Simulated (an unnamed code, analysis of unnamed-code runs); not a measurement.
**V_C (0) in a 60-atom cell of MgB2C2 (Pnnm)**

Aim: the structure, spin and electronic states of V_C in MgB2C2 (Pnnm) with charge 0. The model is a cell of 60 host atoms with 1 C taken out.

Program: the unnamed code. Level of theory: plane-wave PAW DFT, PBEsol; relaxation and single points of a defect supercell. Results are calculated unless marked as measured.

### Step 1. The structure

The cell holds 59 atoms: 12 Mg, 24 B and 23 C. Cell: a = 8.528 Å, b = 8.528 Å, c = 8.298 Å, α = 90.0°, β = 90.0°, γ = 65.6°. It derives from MgB2C2 (space group Pnnm). Nearest the centre at fractional (0.503, 0.718, 0.500): B28 at 1.57 Å, B48 at 1.59 Å, B29 at 1.59 Å, Mg43 at 2.33 Å, Mg24 at 2.33 Å, Mg22 at 2.39 Å, C59 at 2.72 Å, C39 at 2.72 Å.

Known beforehand: the electronic dielectric constant, (10.49, 6.47, 9.36), and the static one, (15.97, 10.30, 13.23), from a response run on this crystal (DFPT, PBEsol) at that run's own cell.

The cell's shortest repeat is 8.3 Å.

The run is spin-polarised, with the moment locked to 2 μB.

### Step 2. Relaxing the atoms, PBEsol

Random displacements of about 0.05 Å break the site symmetry at the start, so that the relaxation can reach a distorted minimum if there is one. Forces are taken at the zone centre alone. The moment is locked at 2 μB to get this spin state; other moments, where tried, are runs of their own.

q0_M2.relax_smeared/input.yaml reads:

```yaml
crystal:
  lattice:
    - [4.61713647, 7.17054466, 0.0]
    - [-4.61713647, 7.17054466, 0.0]
    - [0.0, 0.0, 8.29776874]
  atoms:
    - { symbol: Mg, position: [0.0, 0.5, 0.16666667] }
    - { symbol: Mg, position: [0.5, 0.0, 0.16666667] }
    - { symbol: Mg, position: [0.0, 0.0, 0.0] }
    - { symbol: Mg, position: [0.5, 0.5, 0.0] }
    - { symbol: B, position: [0.30686821, 0.42273103, 0.16666667] }
    - { symbol: B, position: [0.80686821, 0.92273103, 0.16666667] }
    - { symbol: B, position: [0.19313179, 0.07726897, 0.16666667] }
    - { symbol: B, position: [0.69313179, 0.57726897, 0.16666667] }
    - { symbol: B, position: [0.42273103, 0.80686821, 0.0] }
    - { symbol: B, position: [0.92273103, 0.30686821, 0.0] }
    - { symbol: B, position: [0.07726897, 0.69313179, 0.0] }
    - { symbol: B, position: [0.57726897, 0.19313179, 0.0] }
    - { symbol: C, position: [0.002565, 0.21825059, 0.16666667] }
    - { symbol: C, position: [0.502565, 0.71825059, 0.16666667] }
    - { symbol: C, position: [0.497435, 0.28174941, 0.16666667] }
    - { symbol: C, position: [0.997435, 0.78174941, 0.16666667] }
    - { symbol: C, position: [0.21825059, 0.502565, 0.0] }
    - { symbol: C, position: [0.71825059, 0.002565, 0.0] }
    - { symbol: C, position: [0.28174941, 0.997435, 0.0] }
    - { symbol: C, position: [0.78174941, 0.497435, 0.0] }
    - { symbol: Mg, position: [0.0, 0.5, 0.5] }
    - { symbol: Mg, position: [0.5, 0.0, 0.5] }
    - { symbol: Mg, position: [0.0, 0.0, 0.33333333] }
    - { symbol: Mg, position: [0.5, 0.5, 0.33333333] }
    - { symbol: B, position: [0.30686821, 0.42273103, 0.5] }
    - { symbol: B, position: [0.80686821, 0.92273103, 0.5] }
    - { symbol: B, position: [0.19313179, 0.07726897, 0.5] }
    - { symbol: B, position: [0.69313179, 0.57726897, 0.5] }
    - { symbol: B, position: [0.42273103, 0.80686821, 0.33333333] }
    - { symbol: B, position: [0.92273103, 0.30686821, 0.33333333] }
    - { symbol: B, position: [0.07726897, 0.69313179, 0.33333333] }
    - { symbol: B, position: [0.57726897, 0.19313179, 0.33333333] }
    - { symbol: C, position: [0.002565, 0.21825059, 0.5] }
    - { symbol: C, position: [0.497435, 0.28174941, 0.5] }
    - { symbol: C, position: [0.997435, 0.78174941, 0.5] }
    - { symbol: C, position: [0.21825059, 0.502565, 0.33333333] }
    - { symbol: C, position: [0.71825059, 0.002565, 0.33333333] }
    - { symbol: C, position: [0.28174941, 0.997435, 0.33333333] }
    - { symbol: C, position: [0.78174941, 0.497435, 0.33333333] }
    - { symbol: Mg, position: [0.0, 0.5, 0.83333333] }
    - { symbol: Mg, position: [0.5, 0.0, 0.83333333] }
    - { symbol: Mg, position: [0.0, 0.0, 0.66666667] }
    - { symbol: Mg, position: [0.5, 0.5, 0.66666667] }
    - { symbol: B, position: [0.30686821, 0.42273103, 0.83333333] }
    - { symbol: B, position: [0.80686821, 0.92273103, 0.83333333] }
    - { symbol: B, position: [0.19313179, 0.07726897, 0.83333333] }
    - { symbol: B, position: [0.69313179, 0.57726897, 0.83333333] }
    - { symbol: B, position: [0.42273103, 0.80686821, 0.66666667] }
    - { symbol: B, position: [0.92273103, 0.30686821, 0.66666667] }
    - { symbol: B, position: [0.07726897, 0.69313179, 0.66666667] }
    - { symbol: B, position: [0.57726897, 0.19313179, 0.66666667] }
    - { symbol: C, position: [0.002565, 0.21825059, 0.83333333] }
    - { symbol: C, position: [0.502565, 0.71825059, 0.83333333] }
    - { symbol: C, position: [0.497435, 0.28174941, 0.83333333] }
    - { symbol: C, position: [0.997435, 0.78174941, 0.83333333] }
    - { symbol: C, position: [0.21825059, 0.502565, 0.66666667] }
    - { symbol: C, position: [0.71825059, 0.002565, 0.66666667] }
    - { symbol: C, position: [0.28174941, 0.997435, 0.66666667] }
    - { symbol: C, position: [0.78174941, 0.497435, 0.66666667] }
  host:
    repeats: [1, 1, 3]
    atoms:
      - { symbol: Mg, position: [0.0, 0.5, 0.5] }
      - { symbol: Mg, position: [0.5, 0.0, 0.5] }
      # ... 18 more atoms of the perfect host
basis:
  ecutwfc: 420
  xc_grid: 2
hamiltonian:
  xc: pbesol
  pseudopotentials: { kind: paw, paw: { folder: soft_1 }, xc_functional: pbe }
kpoints:
  mp_grid: { grid: [1, 1, 1] }
magnetization:
  spin_polarized: true
  initial_magnetization: 2
  spin_locking: { lock_magnetization: hard }
scf:
  occupations: { method: fermi_dirac, width: 0.01 }
  max_iter: 60
output:
  forces: true
  charged_corrections:
    epsilon: [10.49, 6.47, 9.36]
    static_epsilon: [15.97, 10.3, 13.23]
    defect_position: [0.502565, 0.718251, 0.5]
relax:
  f_tol: 0.01
  max_steps: 80
  random_displacement: { amplitude: 0.05, seed: 3045 }
checkpoint:
  write: "../q0_M2.relax_smeared.run"
  compress: false
  write_wavefunctions: true
  write_every: 100000
```

Run with:

```bash
dft run input.yaml --threads 4 --pin off --max-ram 7536MiB --backend cpu --events-out ev --progress --plain --runs-dir out
```

Numbers of over 12 decimals in the logs are rounded to 6 here.

Log:

```text
[... repeated set-up lines and file paths are left out, and long positions are rounded to six places ...]
Engine: dft, aarch64-unknown-linux-gnu
Pseudopotentials: kind: paw
Pseudopotential: Mg, paw, valence charge 10, recommended cutoff 420 eV (normal), soft_1/Mg.paw
Pseudopotential: B, paw, valence charge 3, recommended cutoff 420 eV (normal), soft_1/B.paw
Pseudopotential: C, paw, valence charge 4, recommended cutoff 420 eV (normal), soft_1/C.paw
Functional definition: PBEsol
  exchange = pbesol_x
  correlation = pbesol_c
Crystal: 59 atoms, lattice volume = 549.435 Å³
Basis set: ecut = 420 eV, 10723 PW (Γ), exchange–correlation on 120×120×120 points (8 copies of the dense FFT grid, shifted against one another)
Bands: 202, of which v1, the nominal top of the filled ones, is band 142 counted from 1 (141 counted from 0)
Symmetry: 1 space group operations
k-points: 1
Non-local potential: Mg, projectors of the file, l = 0: 3, l = 1: 2, l = 2: 1
Non-local potential: B, projectors of the file, l = 0: 2, l = 1: 2, l = 2: 1
Non-local potential: C, projectors of the file, l = 0: 2, l = 1: 2, l = 2: 1
PAW form: soft (Blöchl's): semilocal exchange-correlation on the pseudo side does not see the compensation charge
PAW frozen core: Mg, regenerated for the run's functional, and the local potential with it (the file was generated under x = pbe(κ = 0.804, μ = 0.219515), c = pbe(β = 0.066725))
PAW frozen core: B, regenerated for the run's functional, and the local potential with it (the file was generated under x = pbe(κ = 0.804, μ = 0.219515), c = pbe(β = 0.066725))
PAW frozen core: C, regenerated for the run's functional, and the local potential with it (the file was generated under x = pbe(κ = 0.804, μ = 0.219515), c = pbe(β = 0.066725))
PAW one-centre angular grid: Mg, 110 points (default); XC on 64 Gauss nodes
PAW one-centre angular grid: B, 110 points (default); XC on 64 Gauss nodes
PAW one-centre angular grid: C, 110 points (default); XC on 64 Gauss nodes
Initial density: superposition of atomic densities (chi_scale 0.1, normalization cell, long waves kept (reshape's long-wave potential 0.11 eV rms))
Starting moments: Σ|m| = 2 μB on 59 of 59 sites
Initial wavefunctions: pseudopotential atomic-orbital guess
Functional: x = pbesol(κ = 0.804, μ = 0.123457), c = pbesol(β = 0.046)
SCF iter   1: F=—  HF=-32310.873612 eV  |F-HF|=—  |Δ(HF+E_count)|=         —  Δρ=5.43e-2 (↑5.12e-2 ↓5.43e-2)  dr2=7.58e1  dr2_m=7.78e-2  M=2.000 μB ∫|m|=2.003 μB  β_m=0.30  ethr=3.10e-3  ⟨swp⟩=6.0  Hψ=1708  notcnv=0  defer=32
preconditioner: auto → Resta (q_TF=auto, 2.444 Å⁻¹)  ε∞=3.9  [insulator: Δε(μ)=0.448 eV  Ē_g=12.862 eV  σ=0.010 eV  W_gap=1.00  n_scr=148 (ndim 8)  ℏωp=21.7 eV  f_vac=0.000  D(μ)=0.00/eV (n_scr^D=0)  ε∞_Penn≈3.9]
spin=Collinear: Resta preconditioning applied to the charge; magnetization (m = ρ↑ − ρ↓) channel mixes plain (no charge-response kernel on spin).
SCF iter   2: F=—  HF=-32296.020726 eV  |F-HF|=—  |Δ(HF+E_count)|=    1.49e1  Δρ=3.50e-2 (↑3.31e-2 ↓3.50e-2)  dr2=3.07e1  dr2_m=4.64e-2  M=2.000 μB ∫|m|=2.011 μB  β_m=0.54  ethr=3.10e-3  ⟨swp⟩=2.0  Hψ=648  notcnv=0  defer=110
SCF iter   3: F=—  HF=-32285.663759 eV  |F-HF|=—  |Δ(HF+E_count)|=    1.04e1  Δρ=7.14e-3 (↑6.95e-3 ↓7.14e-3)  dr2=1.32e0  dr2_m=4.00e-3  M=2.000 μB ∫|m|=2.112 μB  β_m=0.65  ethr=3.10e-3  ⟨swp⟩=3.0  Hψ=589  notcnv=0  defer=106
SCF iter   4: F=—  HF=-32285.292581 eV  |F-HF|=—  |Δ(HF+E_count)|=   3.71e-1  Δρ=1.66e-3 (↑1.62e-3 ↓1.66e-3)  dr2=8.08e-2  dr2_m=4.60e-4  M=2.000 μB ∫|m|=2.156 μB  β_m=0.79  ethr=4.64e-4  ⟨swp⟩=2.0  Hψ=624  notcnv=0  defer=106
SCF iter   5: F=—  HF=-32285.296048 eV  |F-HF|=—  |Δ(HF+E_count)|=   3.47e-3  Δρ=6.56e-4 (↑6.56e-4 ↓6.16e-4)  dr2=1.91e-2  dr2_m=9.62e-5  M=2.000 μB ∫|m|=2.170 μB  β_m=0.79  ethr=2.84e-5  ⟨swp⟩=2.5  Hψ=458  notcnv=0  defer=106
SCF iter   6: F=—  HF=-32285.296273 eV  |F-HF|=—  |Δ(HF+E_count)|=   2.26e-4  Δρ=2.24e-4 (↑2.24e-4 ↓1.90e-4)  dr2=1.69e-3  dr2_m=1.60e-5  M=2.000 μB ∫|m|=2.175 μB  β_m=0.83  ethr=6.74e-6  ⟨swp⟩=2.5  Hψ=456  notcnv=0  defer=106
SCF iter   7: F=—  HF=-32285.296718 eV  |F-HF|=—  |Δ(HF+E_count)|=   4.45e-4  Δρ=1.17e-4 (↑1.17e-4 ↓8.21e-5)  dr2=5.35e-4  dr2_m=5.95e-6  M=2.000 μB ∫|m|=2.176 μB  β_m=0.79  ethr=5.97e-7  ⟨swp⟩=2.0  Hψ=532  notcnv=0  defer=106
SCF iter   8: F=—  HF=-32285.296725 eV  |F-HF|=—  |Δ(HF+E_count)|=   6.71e-6  Δρ=3.23e-5 (↑3.23e-5 ↓2.55e-5)  dr2=3.29e-5  dr2_m=3.39e-7  M=2.000 μB ∫|m|=2.176 μB  β_m=0.78  ethr=1.88e-7  ⟨swp⟩=2.0  Hψ=418  notcnv=0  defer=106
SCF iter   9: F=—  HF=-32285.296730 eV  |F-HF|=—  |Δ(HF+E_count)|=   5.36e-6  Δρ=9.71e-6 (↑9.71e-6 ↓9.13e-6)  dr2=2.35e-6  dr2_m=1.97e-8  M=2.000 μB ∫|m|=2.176 μB  β_m=0.77  ethr=8.80e-10  ⟨swp⟩=3.0  Hψ=1175  notcnv=0
SCF iter  10: F=-32285.296731 eV  HF=-32285.296731 eV  |F-HF|=8.28e-8  |Δ(HF+E_count)|=   7.68e-7  Δρ=2.84e-6 (↑2.76e-6 ↓2.84e-6)  dr2=1.86e-7  dr2_m=2.99e-9  M=2.000 μB ∫|m|=2.176 μB  ethr=8.26e-10  ⟨swp⟩=3.0  Hψ=884  notcnv=0
SCF 1 converged in 10 iterations: F = -32285.296731 eV  dr2 = 1.86e-7
  greatest PAW one-centre occupation: 1.000 electrons in one spin orbital (limit 2), on the Mg atom at site 23 (counted from 0), in its partial waves of l = 0
relax step   1: F+E_penalty+E_count = -32285.29673094 eV  Δ(F+E_penalty+E_count) = +0.000e0 eV  max|allowed force component| = 2.930e0 eV/Å  Δτ_max = 0.0000 Å  (10 SCF iters, dr2 threshold 2.50e-6 eV, accepted)
[... the SCF cycles and remarks between the steps are left out from here to the last step ...]
relax step   2: F+E_penalty+E_count = -32286.79817136 eV  Δ(F+E_penalty+E_count) = -1.501e0 eV  max|allowed force component| = 1.424e0 eV/Å  Δτ_max = 0.0764 Å  (7 SCF iters, dr2 threshold 1.00e-4 eV, accepted)
relax step   3: F+E_penalty+E_count = -32287.26541352 eV  Δ(F+E_penalty+E_count) = -4.672e-1 eV  max|allowed force component| = 4.236e-1 eV/Å  Δτ_max = 0.0737 Å  (7 SCF iters, dr2 threshold 1.00e-4 eV, accepted)
relax step   4: F+E_penalty+E_count = -32287.17154106 eV  Δ(F+E_penalty+E_count) = +9.387e-2 eV  max|allowed force component| = 7.696e-1 eV/Å  Δτ_max = 0.1213 Å  (7 SCF iters, dr2 threshold 1.59e-5 eV, rejected (line search))
relax step   5: F+E_penalty+E_count = -32287.31615788 eV  Δ(F+E_penalty+E_count) = -5.074e-2 eV  max|allowed force component| = 7.705e-2 eV/Å  Δτ_max = 0.0592 Å  (9 SCF iters, accepted)
relax step   6: F+E_penalty+E_count = -32287.31933634 eV  Δ(F+E_penalty+E_count) = -3.178e-3 eV  max|allowed force component| = 3.075e-2 eV/Å  Δτ_max = 0.0126 Å  (7 SCF iters, dr2 threshold 3.71e-7 eV, accepted)
relax step   7: F+E_penalty+E_count = -32287.32024387 eV  Δ(F+E_penalty+E_count) = -9.075e-4 eV  max|allowed force component| = 1.855e-2 eV/Å  Δτ_max = 0.0099 Å  (6 SCF iters, accepted)
relax step   8: F+E_penalty+E_count = -32287.32038357 eV  Δ(F+E_penalty+E_count) = -1.397e-4 eV  max|allowed force component| = 1.068e-2 eV/Å  Δτ_max = 0.0071 Å  (7 SCF iters, accepted)
SCF iter   1: F=—  HF=-32287.320307 eV  |F-HF|=—  |Δ(HF+E_count)|=         —  Δρ=9.79e-5 (↑9.07e-5 ↓9.79e-5)  dr2=1.95e-4  dr2_m=7.29e-7  M=2.000 μB ∫|m|=2.198 μB  β_m=0.30  ethr=4.20e-7  ⟨swp⟩=4.5  Hψ=859  notcnv=0  defer=110
SCF iter   2: F=—  HF=-32287.320278 eV  |F-HF|=—  |Δ(HF+E_count)|=   2.82e-5  Δρ=6.77e-5 (↑6.20e-5 ↓6.77e-5)  dr2=7.47e-5  dr2_m=3.31e-7  M=2.000 μB ∫|m|=2.198 μB  β_m=0.56  ethr=6.85e-8  ⟨swp⟩=1.0  Hψ=466  notcnv=0  defer=110
SCF iter   3: F=—  HF=-32287.320437 eV  |F-HF|=—  |Δ(HF+E_count)|=   1.59e-4  Δρ=1.21e-5 (↑1.11e-5 ↓1.21e-5)  dr2=1.78e-6  dr2_m=1.72e-8  M=2.000 μB ∫|m|=2.198 μB  β_m=0.64  ethr=2.63e-8  ⟨swp⟩=2.0  Hψ=495  notcnv=0  defer=110
SCF iter   4: F=—  HF=-32287.320437 eV  |F-HF|=—  |Δ(HF+E_count)|=   6.97e-8  Δρ=2.87e-6 (↑2.77e-6 ↓2.87e-6)  dr2=1.63e-7  dr2_m=8.27e-10  M=2.000 μB ∫|m|=2.198 μB  β_m=0.71  ethr=6.27e-10  ⟨swp⟩=2.0  Hψ=540  notcnv=0  defer=110
iter 5 did not close the SCF: its close was put off for a magnetic moment that had not settled (scf_convergence_deferred on its scf_iter line)
SCF iter   5: F=-32287.320437 eV  HF=-32287.320437 eV  |F-HF|=3.02e-8  |Δ(HF+E_count)|=   1.98e-8  Δρ=1.17e-6 (↑1.17e-6 ↓8.15e-7)  dr2=4.82e-8  dr2_m=8.48e-10  M=2.000 μB ∫|m|=2.198 μB  β_m=0.71  ethr=3.52e-11  ⟨swp⟩=3.0  Hψ=971  notcnv=0
SCF iter   6: F=-32287.320437 eV  HF=-32287.320437 eV  |F-HF|=9.09e-10  |Δ(HF+E_count)|=   1.01e-9  Δρ=3.60e-7 (↑3.54e-7 ↓3.60e-7)  dr2=4.30e-9  dr2_m=4.11e-11  M=2.000 μB ∫|m|=2.198 μB  ethr=1.70e-11  ⟨swp⟩=1.5  Hψ=836  notcnv=0
SCF 9 converged in 6 iterations: F = -32287.320437 eV  dr2 = 4.30e-9
relax step   9: F+E_penalty+E_count = -32287.32043684 eV  Δ(F+E_penalty+E_count) = -5.327e-5 eV  max|allowed force component| = 3.082e-3 eV/Å  Δτ_max = 0.0029 Å  (6 SCF iters, accepted)
NSCF: frozen V_eff on 1 k-points
the band table was solved once a step of the walk had ended and its energy, with any forces and stress, was formed, with the checks that follow a solve (1790 applications of the Hamiltonian). They found nothing against the state; [...]
SCF converged after 6 iterations
Stability checked in part: among states of this total moment the steps that led to this state did not find it unstable. No probe was made; neither looks for a lower state of another moment (fixed_total_moment; see scf.lower_state_search)
Magnetization: 2.0000 μB (143.0000 up, 141.0000 down)
Absolute magnetization: 2.2011 μB (∫|ρ↑−ρ↓|, with the PAW one-centre terms)
Spin contamination: 0.0054 ħ² per cell (⟨S²⟩ above its minimum at these occupations)
Per-site moments (μB) at R_I (Å): [(0.010422, 0.956187), (0.00581116, 0.949406), (0.00614867, 0.957809), [... 56 left out ...]
Free energy (F): -32287.320437 eV
Harris-Foulkes:  -32287.320437 eV  (|F-HF|=9.09e-10)
Internal energy: -32287.320429 eV  (E = F + TS)
E sigma→0 (E₀):  -32287.320433 eV
Entropy (-TS):   -0.000008 eV (-0.000 meV/atom)
Fermi energy:    8.972320 (↑ 9.218141, ↓ 8.215045) eV
--- Per-component energies (eV) ---
  E_band       = -3708.304342
  E_kinetic    = 4067.822435
  E_local      = -23671.448268  (includes V_loc(G=0)·N_el)
  E_nonlocal   = 3076.827915
  E_hartree    = 8117.102741
  E_xc         = -2188.362630
  E_vxc        = -2683.360978  (∫ρ·V_xc dr)
  E_paw        = -7480.273977  (= ΣΔE_a)
  E_vpaw       = -732.350666  (= ΣTr[D̂ρ^β])
  E_aug_tail   = -0.000987  (compensation charges beyond the density's cutoff)
  E_ewald      = -14210.532377
  E_core_change = 1.544721  (= ΣΔE_core)
  E_smearing   = -0.000008  (= −TS)
  E_closure    = -0.000000  (closes the sum)
  Σ components = -32287.320437   (vs F -32287.320437, Δ=0.00e0)
--- Forces (eV/Å), atoms counted from 1 ---
  atom   1  Mg    -0.00073532     0.00162798     0.00140288
  atom   2  Mg     0.00047481     0.00019251     0.00204621
  [... 19 atoms left out ...]
  atom  22  Mg    -0.00004159     0.00145295     0.00020652
  [... 1 atom left out ...]
  atom  24  Mg     0.00084830    -0.00296136    -0.00255396
  [... 3 atoms left out ...]
  atom  28  B      0.00100696     0.00162300     0.00023040
  atom  29  B     -0.00297133     0.00296976    -0.00133023
  [... 8 atoms left out ...]
  atom  38  C      0.00001025    -0.00222179    -0.00038989
  atom  39  C      0.00145818    -0.00000667     0.00067354
  [... 3 atoms left out ...]
  atom  43  Mg     0.00116460    -0.00274975     0.00212237
  [... 4 atoms left out ...]
  atom  48  B     -0.00308231     0.00123701     0.00187211
  [... 9 atoms left out ...]
  atom  58  C      0.00000166    -0.00179557     0.00001411
  atom  59  C      0.00054145    -0.00057287    -0.00025382
  max |Σ_I F_I| component: 4.80e-5 eV/Å
--- Band table (eV) ---
  k-point 0 ↑: bands = ["-67.0022", "-66.9982", "-66.9517", "-66.9498", [... 194 left out ...] "16.7133", "16.8534", "16.8697", "16.9228"]
  k-point 0 ↓: bands = ["-66.9997", "-66.9957", "-66.9487", "-66.9447", [... 194 left out ...] "16.7853", "16.9126", "16.9134", "16.9617"]
--- Relaxed structure (9 steps of the walk, 8 accepted, 0 SCFs on fresh bases) ---
  F+E_penalty+E_count = -32287.32043684 eV   max|allowed force component| = 3.082e-3 eV/Å
  atoms:
    - { symbol: Mg, position: [0.002593, 0.502781, 0.166058] }
    - { symbol: Mg, position: [0.503277, 0.000745, 0.166073] }
    [... 19 atoms left out ...]
    - { symbol: Mg, position: [0.509159, -0.016038, 0.500033] }
    [... 1 atom left out ...]
    - { symbol: Mg, position: [0.500146, 0.497018, 0.335173] }
    [... 3 atoms left out ...]
    - { symbol: B, position: [0.691636, 0.571984, 0.500068] }
    - { symbol: B, position: [0.416482, 0.809477, 0.317238] }
    [... 8 atoms left out ...]
    - { symbol: C, position: [0.280793, 0.990437, 0.335691] }
    - { symbol: C, position: [0.774729, 0.498837, 0.334014] }
    [... 3 atoms left out ...]
    - { symbol: Mg, position: [0.500151, 0.497008, 0.664933] }
    [... 4 atoms left out ...]
    - { symbol: B, position: [0.416624, 0.809459, 0.682773] }
    [... 9 atoms left out ...]
    - { symbol: C, position: [0.280822, 0.990395, 0.664383] }
    - { symbol: C, position: [0.774774, 0.498814, 0.666102] }
```

It took 37 s on 4 threads of Arm Neoverse V2, shared host; peak memory 0.96 GiB.

Step by step:

```csv
step,energy less that of the first step (eV),largest force component (eV/Å)
1,0.0000,2.9301
2,-1.5014,1.4240
3,-1.9687,0.4236
4,-1.8748,0.7696
5,-2.0194,0.0770
6,-2.0226,0.0307
7,-2.0235,0.0186
8,-2.0237,0.0107
9,-2.0237,0.0031
```

Relaxation step 4 was tried and not accepted.

The atoms that moved most (Å, from the sites as typed, ahead of the random displacement):

```csv
atom,dx,dy,dz,length
B29,-0.043,-0.026,-0.134,0.143
B48,-0.042,-0.025,0.133,0.142
Mg22,0.115,-0.049,0.000,0.125
C33,-0.003,0.100,0.000,0.100
C34,0.009,-0.079,0.000,0.079
Mg21,-0.054,0.043,0.000,0.069
C58,0.027,-0.057,-0.019,0.066
C38,0.026,-0.057,0.019,0.066
```

The largest force component ends at 0.0031 eV/Å, within the tolerance of 0.01 eV/Å. The energy fell by 2.02 eV, counted from the randomly displaced start.

Neighbours of the ideal centre at the end:

```csv
atom,distance (Å)
B28,1.578
B48,1.724
B29,1.724
Mg22,2.290
Mg24,2.337
Mg43,2.338
C38,2.682
C58,2.682
C39,2.682
C59,2.682
```

[end of part 1 of 2]

[Logs are printed without paths, hosts, clocks, repeated set-up lines and the standing remarks that a program may print on its own settings, such as how far it seeks lower states.]

[Hosts, paths, dates, database ids (printed as entryN), source tags and the programs' standing remarks are cut or masked in the printed files.]

[A defect's name tells the site on which it was built; relaxed atoms can leave that site.]

[For some hosts the program warned that the k-mesh of the response run may be too coarse for force constants and the static dielectric constant; such warnings are not shown here.]
